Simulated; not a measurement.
**Bilayer MgTi3S6: surface electronic structure**

How far below the vacuum do the levels of bilayer MgTi3S6 lie, and where along the normal do they sit?

Main program and level: unnamed code; DFT, PBE, plane-wave PAW, default files, scalar-relativistic, in the first sound run; inputs show where later runs differ.

### 1. Set-up

The cell holds 10 atoms: 3 Ti, 6 S and 1 Mg. Cell: a = 3.496 Å, b = 3.496 Å, c = 19.148 Å, α = 90.0°, β = 90.0°, γ = 60.0°.

### 2. The crystal that the slab is cut from

The crystal itself, as given and without relaxation, is the reference for what the surface changes.

File input.yaml:

```yaml
crystal:
  lattice:
    - [3.4957780661, 0.0, 0.0]
    - [1.7475705126, 3.0281025344, 0.0]
    - [0.0005129958, 0.0015735075, 19.1476569439]
  atoms:
    - { symbol: Ti, position: [0.999992, 0.000367, 0.3416] }
    - { symbol: Ti, position: [0.000509, 0.003607, 0.655865] }
    - { symbol: Ti, position: [0.000156, 0.999747, 0.003775] }
    - { symbol: S, position: [0.666728, 0.666773, 0.090211] }
    - { symbol: S, position: [0.666583, 0.666896, 0.408781] }
    - { symbol: S, position: [0.666382, 0.664858, 0.728396] }
    - { symbol: S, position: [0.333256, 0.333387, 0.255307] }
    - { symbol: S, position: [0.332962, 0.331432, 0.58329] }
    - { symbol: S, position: [0.333455, 0.333202, 0.936636] }
    - { symbol: Mg, position: [0.999976, 3.4e-05, 0.172806] }
kpoints:
  mp_grid: { grid: [8, 8, 2] }
scf:
  occupations: { method: fermi_dirac, width: 0.05 }
  n_extra_bands: 4
hamiltonian:
  xc: pbe
  pseudopotentials: { kind: paw }
output:
  forces: true
  stress: true
```

The run is started by

```sh
dft run input.yaml --threads 4 --pin off --max-ram 12288MiB --backend cpu --events-out ev --progress --plain --runs-dir out
```

Numbers of over 12 decimals in the logs are rounded to 6 here.

Log:

```text
scf.n_extra_bands = 4 over 41 filled bands (N_el = 82.0): the run solves 45 bands
Engine: dft, aarch64-unknown-linux-gnu
Pseudopotentials: kind: paw
Pseudopotential: Ti, paw, valence charge 12, recommended cutoff 420 eV (normal), Ti.paw
Pseudopotential: S, paw, valence charge 6, recommended cutoff 420 eV (normal), S.paw
Pseudopotential: Mg, paw, valence charge 10, recommended cutoff 420 eV (normal), Mg.paw
Functional definition: PBE
  parameter kappa = 0.804
  parameter beta = 0.066725
  exchange = pbe_x(kappa = kappa, mu = beta*pi^2/3)
  correlation = pbe_c(beta = beta)
Crystal: 10 atoms, lattice volume = 202.689 Å³
Basis set: ecut = 420 eV, 3957 PW (Γ), exchange–correlation on 48×48×256 points (8 copies of the dense FFT grid, shifted against one another)
Bands: 45, of which v1, the nominal top of the filled ones, is band 41 counted from 1 (40 counted from 0)
Symmetry: 1 space group operations
Space group: P1 (ITA 1), of the structure as read, at distance tolerance 5.9e-5 Å
k-points: 68 of 128 (time reversal used)
Non-local potential: Ti, projectors of the file, l = 0: 3, l = 1: 2, l = 2: 3, l = 3: 1
Non-local potential: S, projectors of the file, l = 0: 2, l = 1: 2, l = 2: 2
Non-local potential: Mg, projectors of the file, l = 0: 3, l = 1: 2, l = 2: 1
PAW form: soft (Blöchl's): semilocal exchange-correlation on the pseudo side does not see the compensation charge
PAW one-centre angular grid: Ti, 590 points (default); XC on 64 Gauss nodes
PAW one-centre angular grid: S, 110 points (default); XC on 64 Gauss nodes
PAW one-centre angular grid: Mg, 110 points (default); XC on 64 Gauss nodes
Initial density: superposition of atomic densities (neutral atoms: chi_scale 0, normalization atom), corrected by the library's trained network
Initial wavefunctions: pseudopotential atomic-orbital guess
Functional: x = pbe(κ = 0.804, μ = 0.219515), c = pbe(β = 0.066725)
SCF iter   1: F=—  HF=-14848.250359 eV  |F-HF|=—  |Δ(HF+E_count)|=         —  Δρ=7.72e-3  dr2=1.08e0  ethr=1.77e-3  ⟨swp⟩=5.2  Hψ=11720  notcnv=0
preconditioner: auto → LDOS  [metal: Δε(μ)=0.039 eV  Ē_g=6.258 eV  σ=0.050 eV  W_gap=0.18  n_scr=56 (ndim 8)  ℏωp=18.4 eV  f_vac=0.085  D(μ)=8.12/eV (n_scr^D=82)  β→1.0]
SCF iter   2: F=—  HF=-14848.228333 eV  |F-HF|=—  |Δ(HF+E_count)|=   2.20e-2  Δρ=4.42e-3  dr2=1.20e-1  ethr=1.32e-3  ⟨swp⟩=1.4  Hψ=3795  notcnv=0
SCF iter   3: F=—  HF=-14848.226179 eV  |F-HF|=—  |Δ(HF+E_count)|=   2.15e-3  Δρ=3.80e-3  dr2=8.21e-2  ethr=1.46e-4  ⟨swp⟩=2.5  Hψ=4767  notcnv=0
SCF iter   4: F=—  HF=-14848.216793 eV  |F-HF|=—  |Δ(HF+E_count)|=   9.39e-3  Δρ=6.80e-4  dr2=4.36e-3  ethr=1.00e-4  ⟨swp⟩=2.0  Hψ=4135  notcnv=0
SCF iter   5: F=—  HF=-14848.216494 eV  |F-HF|=—  |Δ(HF+E_count)|=   2.99e-4  Δρ=2.98e-4  dr2=6.56e-4  ethr=5.31e-6  ⟨swp⟩=2.0  Hψ=3922  notcnv=0
SCF iter   6: F=—  HF=-14848.216394 eV  |F-HF|=—  |Δ(HF+E_count)|=   1.00e-4  Δρ=1.14e-4  dr2=7.66e-5  ethr=7.99e-7  ⟨swp⟩=2.0  Hψ=4591  notcnv=0
SCF iter   7: F=—  HF=-14848.216436 eV  |F-HF|=—  |Δ(HF+E_count)|=   4.26e-5  Δρ=6.25e-5  dr2=1.98e-5  ethr=9.34e-8  ⟨swp⟩=2.0  Hψ=5425  notcnv=0
SCF iter   8: F=—  HF=-14848.216435 eV  |F-HF|=—  |Δ(HF+E_count)|=   9.95e-7  Δρ=3.73e-5  dr2=5.73e-6  ethr=2.42e-8  ⟨swp⟩=2.0  Hψ=4571  notcnv=0
SCF iter   9: F=—  HF=-14848.216435 eV  |F-HF|=—  |Δ(HF+E_count)|=   5.11e-7  Δρ=1.32e-5  dr2=8.26e-7  ethr=6.99e-9  ⟨swp⟩=2.0  Hψ=4284  notcnv=0
SCF iter  10: F=-14848.216435 eV  HF=-14848.216435 eV  |F-HF|=4.91e-8  |Δ(HF+E_count)|=   4.23e-9  Δρ=4.93e-6  dr2=8.11e-8  ethr=1.22e-10  ⟨swp⟩=4.4  Hψ=13769  notcnv=0
SCF 1 converged in 10 iterations: F = -14848.216435 eV  dr2 = 8.11e-8
  greatest PAW one-centre occupation: 1.000 electrons in one spin orbital (limit 2), on the Mg atom at site 9 (counted from 0), in its partial waves of l = 0
SCF converged after 10 iterations
Free energy (F): -14848.216435 eV
Harris-Foulkes:  -14848.216435 eV  (|F-HF|=4.91e-8)
Internal energy: -14848.148278 eV  (E = F + TS)
E sigma→0 (E₀):  -14848.182356 eV
Entropy (-TS):   -0.068157 eV (-6.816 meV/atom)
Fermi energy:    7.570315 eV
--- Per-component energies (eV) ---
  E_band       = -1045.500457
  E_kinetic    = 1534.089108
  E_local      = -8706.851226  (includes V_loc(G=0)·N_el)
  E_nonlocal   = 286.386638
  E_hartree    = 3669.418299
  E_xc         = -907.084923
  E_vxc        = -931.847134  (∫ρ·V_xc dr)
  E_paw        = -7034.558645  (= ΣΔE_a)
  E_vpaw       = -566.099205  (= ΣTr[D̂ρ^β])
  E_aug_tail   = 0.000375  (compensation charges beyond the density's cutoff)
  E_ewald      = -3689.547903
  E_smearing   = -0.068157  (= −TS)
  E_closure    = 0.000000  (closes the sum)
  Σ components = -14848.216435   (vs F -14848.216435, Δ=0.00e0)
--- Forces (eV/Å), atoms counted from 1 ---
  atom   1  Ti    -0.00280652    -0.00213259    -0.35083301
  atom   2  Ti    -0.00059610    -0.00055444     0.00980985
  atom   3  Ti     0.00034059     0.00170930     0.36538407
  atom   4  S     -0.00191589    -0.00335633    -0.16156725
  atom   5  S      0.00110829    -0.00034966     0.18966084
  atom   6  S     -0.00294562    -0.00138841    -0.02229534
  atom   7  S      0.00225950     0.00254861     0.15377641
  atom   8  S      0.00356788     0.00198791     0.03562762
  atom   9  S      0.00053323     0.00099721    -0.20838510
  atom  10  Mg     0.00045559     0.00054015    -0.01121998
  max |Σ_I F_I| component: 4.19e-5 eV/Å
--- Stress (GPa, compression-positive) ---
       -1.115005       0.005743      -0.007853
        0.005743      -1.134875      -0.010725
       -0.007853      -0.010725      -0.044132
  P = ⅓ Tr σ = -0.7647 GPa (-7.647 kbar)
--- Band table (eV; the first three rows and the last of 68) ---
  k-point 0: bands = [... 37 lower, 6.3277, 7.3035, 7.3044, 7.6666, 7.6684, 7.6691, 7.6712, 7.8528]
  k-point 1: bands = [... 37 lower, 6.2771, 7.3035, 7.3043, 7.6666, 7.6684, 7.6691, 7.6711, 7.8528]
  k-point 2: bands = [... 37 lower, 6.1858, 6.5832, 6.7327, 7.6423, 7.6732, 7.9078, 7.9350, 8.0165]
  k-point 67: bands = [... 37 lower, 4.9705, 5.6469, 5.9297, 7.2205, 7.2553, 7.6440, 8.6466, 8.6468]
```

Wall time 20 s (4 threads of Arm Neoverse V1, shared host); peak memory 0.78 GiB.

Reading the cycles: dr2 is the Hartree energy of the density residual (eV), the measure of convergence; HF is the Harris–Foulkes estimate of the energy, which meets the free energy F at convergence.

Numbers from this step:

```
free energy             : -14848.2164 eV
energy at zero smearing : -14848.1824 eV
smearing term TS        : 0.06816 eV
Fermi energy            : 7.570 eV
symmetry operations     : 1
pressure                : -0.7647 GPa
```

Forces of up to 0.37 eV/Å remain, so this geometry is not at rest at this level.

### 3. Relaxation

System of this step: MgTi3S6. The cell holds 10 atoms: 6 S, 3 Ti and 1 Mg. Its edges and angles: a = 3.496 Å, b = 3.496 Å, c = 30.806 Å, α = 90.0°, β = 90.0°, γ = 60.0°. It derives from MgTi3S6. How the cell was made: sheets cut from a layered crystal; 2 sheets. Regions: L1, 1 atom (1 S); L2, 1 atom (1 Ti); L3, 1 atom (1 S); in, 2 atoms (1 Ti and 1 S); rest, 5 atoms (1 Mg, 3 S and 1 Ti). Vacuum lies along c.

The cut or typed positions aren't at rest, and spectra shift with geometry, so the relaxation comes first. A dipole correction cancels the field between unlike faces. A dispersion term is on, which sets the spacing of the sheets.

File input.yaml:

```yaml
crystal:
  lattice:
    - [3.495778066, 0.0, 0.0]
    - [1.747570513, 3.028102534, 0.0]
    - [0.0, 0.0, 30.8062184783]
  atoms:
    - { symbol: S, position: [0.666423776, 0.667628052, 0.75654266] }
    - { symbol: Ti, position: [0.999840369, 0.001064142, 0.714786197] }
    - { symbol: S, position: [0.333114122, 0.334039301, 0.661150637] }
    - { symbol: Mg, position: [0.999843446, 0.000643431, 0.609872002] }
    - { symbol: S, position: [0.666604781, 0.667339512, 0.558534941] }
    - { symbol: Ti, position: [4.255e-05, 0.000268597, 0.504810499] }
    - { symbol: S, position: [0.333349139, 0.333688709, 0.463080141] }
    - { symbol: S, position: [0.666299675, 0.6652365, 0.333648218] }
    - { symbol: Ti, position: [0.000434872, 0.00394781, 0.288566453] }
    - { symbol: S, position: [0.332896075, 0.331735098, 0.24345734] }
kpoints:
  mp_grid: { grid: [12, 12, 1] }
scf:
  occupations: { method: fermi_dirac, width: 0.05 }
  n_extra_bands: 10
hamiltonian:
  xc: pbe
  pseudopotentials: { kind: paw }
  dispersion: d3bj
output:
  forces: true
  write_potential: true
  volumetric_format: []
efield:
  axis: 3
  dipole_correction: true
relax:
  f_tol: 0.03
  max_steps: 45
```

Log:

```text
[...]
Crystal: 10 atoms, lattice volume = 326.102 Å³
Basis set: ecut = 420 eV, 6349 PW (Γ), exchange–correlation on 48×48×432 points (8 copies of the dense FFT grid, shifted against one another)
Bands: 51, of which v1, the nominal top of the filled ones, is band 41 counted from 1 (40 counted from 0)
Symmetry: 1 space group operations
[...]
k-points: 74 of 144 (time reversal used)
[...]
SCF iter   1: F=—  HF=-14851.639809 eV  |F-HF|=—  |Δ(HF+E_count)|=         —  Δρ=3.50e-3  dr2=8.15e-1  ethr=1.77e-3  p=0.028 e·Å  D=1.56e-2 V/Å  ΔV_dip=-0.48 eV  dr2_dipole=3.40e-1  V_vac-E_F(+/−)=5.15/5.63 eV  ⟨swp⟩=8.0  Hψ=16876  notcnv=0
efield: sawtooth ramp at fractional position 0.9500 (placed from the atoms, in the widest stretch of the axis that holds none; the zero of the levels goes with the place), width 0.1000; the density the first Hamiltonian is built on has a dipole p = 0.028 e·Å; the dipole correction subtracts the counter field D = 1.56e-2 V/Å, which shifts the + side's vacuum level by -0.48 eV against the − side's; the planar-averaged density in the ramp window peaks in size at 6.7e-5 e/Å³
[...]
SCF iter   2: F=—  HF=-14851.606602 eV  |F-HF|=—  |Δ(HF+E_count)|=   3.32e-2  Δρ=2.08e-3  dr2=4.98e-2  ethr=9.93e-4  p=0.031 e·Å  D=1.74e-2 V/Å  ΔV_dip=-0.54 eV  dr2_dipole=3.66e-3  V_vac-E_F(+/−)=5.28/5.82 eV  ⟨swp⟩=2.3  Hψ=4818  notcnv=0
[...]
SCF iter   8: F=-14851.603419 eV  HF=-14851.603421 eV  |F-HF|=2.20e-6  |Δ(HF+E_count)|=   4.87e-6  Δρ=2.70e-5  dr2=4.33e-6  ethr=2.74e-8  p=0.030 e·Å  D=1.65e-2 V/Å  ΔV_dip=-0.51 eV  dr2_dipole=3.31e-8  V_vac-E_F(+/−)=5.29/5.80 eV  ⟨swp⟩=12.6  Hψ=37233  notcnv=0
SCF 1 converged in 8 iterations: F = -14851.603419 eV  dr2 = 4.33e-6
[...]
relax step   1: F+E_penalty+E_count = -14851.60341890 eV  Δ(F+E_penalty+E_count) = +0.000e0 eV  max|allowed force component| = 5.181e-1 eV/Å  Δτ_max = 0.0000 Å  (8 SCF iters, dr2 threshold 2.25e-5 eV, accepted)
[...]
iter 1 solved again at ethr=5.36e-4 eV; its pass at ethr=3.10e-3 eV (dr2=4.39e-1 eV) is discarded
SCF iter   1: F=—  HF=-14851.707022 eV  |F-HF|=—  |Δ(HF+E_count)|=         —  Δρ=1.00e-2  dr2=4.55e-1  ethr=5.36e-4  p=0.030 e·Å  D=1.65e-2 V/Å  ΔV_dip=-0.51 eV  dr2_dipole=8.08e-2  V_vac-E_F(+/−)=5.34/5.85 eV  ⟨swp⟩=1.6  Hψ=16099  notcnv=0
efield: sawtooth ramp at fractional position 0.9500 (handed on by an earlier solve), width 0.1000; the density the first Hamiltonian is built on has a dipole p = 0.030 e·Å; the dipole correction subtracts the counter field D = 1.65e-2 V/Å, which shifts the + side's vacuum level by -0.51 eV against the − side's; the planar-averaged density in the ramp window peaks in size at 2.4e-6 e/Å³
[...]
SCF iter   2: F=—  HF=-14852.041364 eV  |F-HF|=—  |Δ(HF+E_count)|=   3.34e-1  Δρ=1.27e-2  dr2=4.77e0  ethr=5.36e-4  p=-0.053 e·Å  D=-2.92e-2 V/Å  ΔV_dip=0.90 eV  dr2_dipole=1.77e0  V_vac-E_F(+/−)=5.39/4.49 eV  ⟨swp⟩=4.3  Hψ=8451  notcnv=0  recentre
[...]
SCF iter   9: F=-14851.666827 eV  HF=-14851.666837 eV  |F-HF|=9.47e-6  |Δ(HF+E_count)|=   1.87e-6  Δρ=2.30e-5  dr2=1.07e-5  ethr=2.05e-8  p=0.025 e·Å  D=1.38e-2 V/Å  ΔV_dip=-0.42 eV  dr2_dipole=1.15e-7  V_vac-E_F(+/−)=5.35/5.78 eV  ⟨swp⟩=12.7  Hψ=37475  notcnv=0
SCF 2 converged in 9 iterations: F = -14851.666827 eV  dr2 = 1.07e-5
relax step   2: F+E_penalty+E_count = -14851.66682749 eV  Δ(F+E_penalty+E_count) = -6.341e-2 eV  max|allowed force component| = 1.427e-1 eV/Å  Δτ_max = 0.1934 Å  (9 SCF iters, dr2 threshold 1.68e-5 eV, accepted)
[...]
SCF iter  10: F=-14851.706488 eV  HF=-14851.706488 eV  |F-HF|=2.42e-7  |Δ(HF+E_count)|=   1.71e-7  Δρ=4.44e-6  dr2=2.43e-7  ethr=1.55e-9  p=0.023 e·Å  D=1.27e-2 V/Å  ΔV_dip=-0.39 eV  dr2_dipole=1.12e-7  V_vac-E_F(+/−)=5.38/5.78 eV  ⟨swp⟩=11.2  Hψ=29756  notcnv=0
SCF 3 converged in 10 iterations: F = -14851.706488 eV  dr2 = 2.43e-7
  Residual-converged pass: ⟨swp⟩=1.0  Hψ=4070  notcnv=0  max |occ|·‖R‖ = 7.1e-9 eV (tolerance 1.0e-8 eV)  dr2=2.43e-7  dr2_onsite=5.98e-9  max |Δocc| = 6.4e-11
relax step   3: F+E_penalty+E_count = -14851.70648786 eV  Δ(F+E_penalty+E_count) = -3.966e-2 eV  max|allowed force component| = 9.633e-2 eV/Å  Δτ_max = 0.1904 Å  (10 SCF iters, dr2 threshold 1.27e-6 eV, accepted)
[...]
relax step   4: F+E_penalty+E_count = -14851.74980498 eV  Δ(F+E_penalty+E_count) = -4.332e-2 eV  max|allowed force component| = 8.047e-2 eV/Å  Δτ_max = 0.1947 Å  (11 SCF iters, accepted)
[...]
relax step   5: F+E_penalty+E_count = -14851.78840474 eV  Δ(F+E_penalty+E_count) = -3.860e-2 eV  max|allowed force component| = 4.976e-2 eV/Å  Δτ_max = 0.1956 Å  (9 SCF iters, dr2 threshold 2.95e-6 eV, accepted)
[...]
relax step   6: F+E_penalty+E_count = -14851.80550206 eV  Δ(F+E_penalty+E_count) = -1.710e-2 eV  max|allowed force component| = 4.041e-2 eV/Å  Δτ_max = 0.1906 Å  (10 SCF iters, dr2 threshold 9.47e-7 eV, accepted)
SCF iter   1: F=—  HF=-14851.806733 eV  |F-HF|=—  |Δ(HF+E_count)|=         —  Δρ=6.98e-4  dr2=3.67e-3  ethr=2.34e-5  p=0.022 e·Å  D=1.24e-2 V/Å  ΔV_dip=-0.38 eV  dr2_dipole=4.50e-5  V_vac-E_F(+/−)=5.38/5.76 eV  ⟨swp⟩=2.0  Hψ=7549  notcnv=0
[...]
SCF iter   8: F=-14851.806382 eV  HF=-14851.806382 eV  |F-HF|=1.55e-8  |Δ(HF+E_count)|=   3.25e-8  Δρ=2.09e-6  dr2=1.70e-8  ethr=1.22e-10  p=0.022 e·Å  D=1.23e-2 V/Å  ΔV_dip=-0.38 eV  dr2_dipole=1.06e-10  V_vac-E_F(+/−)=5.37/5.75 eV  ⟨swp⟩=10.1  Hψ=28233  notcnv=0
SCF 7 converged in 8 iterations: F = -14851.806382 eV  dr2 = 1.70e-8
relax step   7: F+E_penalty+E_count = -14851.80638242 eV  Δ(F+E_penalty+E_count) = -8.804e-4 eV  max|allowed force component| = 4.010e-3 eV/Å  Δτ_max = 0.0139 Å  (8 SCF iters, accepted)
NSCF: frozen V_eff on 74 k-points
the band table was solved once a step of the walk had ended and its energy, with any forces and stress, was formed, with the checks that follow a solve (17201 applications of the Hamiltonian). They found nothing against the state; the energy, forces and stress were not computed again (output.eigenvalues in the input reference)
WARN: The input density's exchange-correlation potential varies sharply where the density is thin. Do not read a vacuum level from v_tot or v_xc, or from such a field of the output density. On a cell that repeats whose density bears no net charge and no dipole along the vacuum's axis use v_es (v_loc + v_h of the components); under efield.dipole_correction with no amplitude use v_es + v_field, which holds any external [...]
SCF converged after 8 iterations
Free energy (F): -14851.806382 eV
[...]
Internal energy: -14851.748396 eV  (E = F + TS)
E sigma→0 (E₀):  -14851.777389 eV
Entropy (-TS):   -0.057986 eV (-5.799 meV/atom)
Fermi energy:    2.592827 eV
Dipole field:    D = 0.012285 V/Å  (p = 0.022139 e·Å, saw-weighted, corrected)
Work function:   Φ+ = 5.3745 eV   Φ− = 5.7529 eV
Levels:          The Fermi level and band energies are counted from a zero that moves with the ramp; work functions are not
[...]
--- Forces (eV/Å), atoms counted from 1 ---
  atom   1  S      0.00035302     0.00020646    -0.00274758
  atom   2  Ti    -0.00071889    -0.00038966    -0.00111931
  atom   3  S      0.00023310     0.00007790    -0.00022292
  atom   4  Mg     0.00035705     0.00041159    -0.00089811
  atom   5  S     -0.00031577    -0.00061434    -0.00133188
  atom   6  Ti     0.00043039     0.00084251     0.00400868
  atom   7  S     -0.00028828    -0.00049743     0.00020528
  atom   8  S      0.00013031     0.00085107     0.00160110
  atom   9  Ti    -0.00037239    -0.00046496     0.00032320
  atom  10  S      0.00017889    -0.00043952     0.00017305
  max |Σ_I F_I| component: 1.64e-5 eV/Å
--- Band table (eV; the first three rows and the last of 74) ---
  k-point 0: bands = [... 37 lower, 1.5134, 2.2738, 2.2754, 2.6603, 2.6619, 2.6628, 2.6644, 2.8439, ... 6 higher]
  k-point 1: bands = [... 37 lower, 1.5901, 1.6845, 1.9366, 2.6603, 2.6897, 2.7932, 2.8214, 3.0072, ... 6 higher]
  k-point 2: bands = [... 37 lower, 0.7100, 1.4788, 1.7304, 2.5817, 2.6431, 2.9991, 3.0606, 3.0994, ... 6 higher]
  k-point 73: bands = [... 37 lower, 0.0410, 0.7106, 0.8875, 2.1476, 2.2303, 2.6758, 3.6652, 3.6662, ... 6 higher]
--- Relaxed structure (7 steps of the walk, 7 accepted, 0 SCFs on fresh bases) ---
  F+E_penalty+E_count = -14851.80638242 eV   max|allowed force component| = 4.010e-3 eV/Å
  atoms:
    - { symbol: S, position: [0.666554, 0.667127, 0.740872] }
    - { symbol: Ti, position: [0.999904, 0.000547995, 0.698197] }
    - { symbol: S, position: [0.333201, 0.333860, 0.646739] }
    - { symbol: Mg, position: [0.999859, 0.000472104, 0.596576] }
    - { symbol: S, position: [0.666535, 0.667148, 0.546491] }
    - { symbol: Ti, position: [-0.000124032, 0.000441583, 0.495029] }
    - { symbol: S, position: [0.333204, 0.333888, 0.452561] }
    - { symbol: S, position: [0.666584, 0.667279, 0.364018] }
    - { symbol: Ti, position: [-7.972376178250228e-5, 0.000767779, 0.319292] }
    - { symbol: S, position: [0.333212, 0.334059, 0.274674] }
```

Wall time 4.1 min (4 threads); peak memory 1.2 GiB.

Relaxation path:

```tsv
step	energy less that of the first step (eV)	largest force component (eV/Å)
1	0.0000	0.5181
2	-0.0634	0.1427
3	-0.1031	0.0963
4	-0.1464	0.0805
5	-0.1850	0.0498
6	-0.2021	0.0404
7	-0.2030	0.0040
```

The atoms that moved most (Å):

```tsv
atom	dx	dy	dz	length
S10	0.005	0.007	0.962	0.962
Ti9	-0.007	-0.010	0.947	0.947
S8	0.005	0.006	0.936	0.936
Ti2	-0.001	-0.002	-0.511	0.511
S1	0.000	-0.002	-0.483	0.483
S3	0.000	-0.001	-0.444	0.444
Mg4	0.000	-0.001	-0.410	0.410
S5	-0.001	-0.001	-0.371	0.371
```

This step gave:

```yaml
free_energy: -14851.8064 eV
energy_at_zero_smearing: -14851.7774 eV
smearing_term_ts: 0.05799 eV
fermi_energy: 2.593 eV
work_function_upper_face: 5.375 eV
work_function_lower_face: 5.753 eV
```

The relaxation ends 20 meV an atom lower, with a largest force component of 0.0040 eV/Å.

(Continued in part 2 of 3.)

[Logs are printed without paths, hosts, clocks, repeated set-up lines and the standing remarks that a program may print on its own settings, such as how far it seeks lower states.]

[Hosts, paths, dates, database ids (printed as entryN), source tags and the programs' standing remarks are cut or masked in the printed files.]

[Maps of the electrostatic potential energy from the program leave out the sawtooth potential of an applied field or a dipole correction, so their vacuum need not be flat; work functions include it.]
